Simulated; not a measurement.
## HfO2 (Fm-3m): optical mode 3 T1u single part against strain, fitted and tested on a withheld row

System: HfO2 (Fm-3m), 2 O and 1 Hf in the cell. From the study “HfO2 (Fm-3m) under uniaxial strain along [110]”.

Method: DFT PBEsol, scalar-relativistic, plane waves, PAW; PAW set soft_1. Settings shared by all rows: cutoff 420 eV. These are harmonic frequencies at zero temperature: anharmonic shifts, linewidths and thermal expansion are left out. Spin-orbit coupling is left out, which can matter for the heavy elements here. The PAW files were made for PBE; the program adapts parts of them to the functional of the run, but their partial waves stay those of PBE, an approximation that was not tested in this session. Only the zone centre was solved, so an instability at another wavevector cannot show here.

Without the LO-TO term; optical modes are counted from below at rest and tracked from member to member by their patterns, and modes that stay within 0.3 cm⁻¹ of each other stand once; the edges not held and the atoms are relaxed in each cell.

Results; the value marked ? is withheld:

```
strain (%)  optical mode 3 T1u single part (cm⁻¹)
        -4                                 207.77
        -3                                 215.87
        -2                                 223.23
        -1                                      ?
         0                                 236.31
         1                                 242.24
         2                                 247.74
         3                                 253.06
         4                                 257.97
```

Choose a law, fit it, and give the withheld optical mode 3 T1u single part (strain = -1 %).

**Law.** A mode that keeps its pattern shifts smoothly with strain, linearly at first; a cubic holds the slope and its change. In symbols, ω = c0 + c1 x + c2 x² + c3 x³, x in %, with optical mode 3 T1u single part in cm⁻¹.

**Fit.** Least squares on 8 rows gives c0 = 236.353, c1 = 6.0872, c2 = -0.21587 and c3 = 0.011807.

| strain (%) | computed | fit | computed − fit |
| --- | --- | --- | --- |
| -4 | 207.77 | 207.795 | -0.025 |
| -3 | 215.87 | 215.830 | 0.040 |
| -2 | 223.23 | 223.221 | 0.009 |
| 0 | 236.31 | 236.353 | -0.043 |
| 1 | 242.24 | 242.236 | 0.004 |
| 2 | 247.74 | 247.758 | -0.018 |
| 3 | 253.06 | 252.991 | 0.069 |
| 4 | 257.97 | 258.004 | -0.034 |

At zero strain the mode shifts by 6.09 cm⁻¹, or 2.58 %, for each percent of strain.

**Prediction.** At strain = -1 % the law predicts 230.038 cm⁻¹. The computed value is 230.04 cm⁻¹, within one unit of its last digit of the prediction. The row lies between fitted rows, so this is an interpolation. The miss is of the size of the rounding of the printed values.

Measured cost of this study's runs, whether or not they are used above (PBEsol, HfO2, 3 atoms, cutoff 420 eV), all on 4 threads of Arm Neoverse V2, shared host:

| run | k-mesh | runs | wall time |
| --- | --- | --- | --- |
| cell relaxation | 6×6×6 | 1 | 1.3 s |
| cell relaxation | 8×8×8 | 10 | 1.2 to 6.6 s each |
| DFPT phonons | 8×8×8 | 9 | 8.8 to 12 s each |

[Logs are printed without paths, hosts, clocks, repeated set-up lines and the standing remarks that a program may print on its own settings, such as how far it seeks lower states.]

[Hosts, paths, dates, database ids (printed as entryN), source tags and the programs' standing remarks are cut or masked in the printed files.]
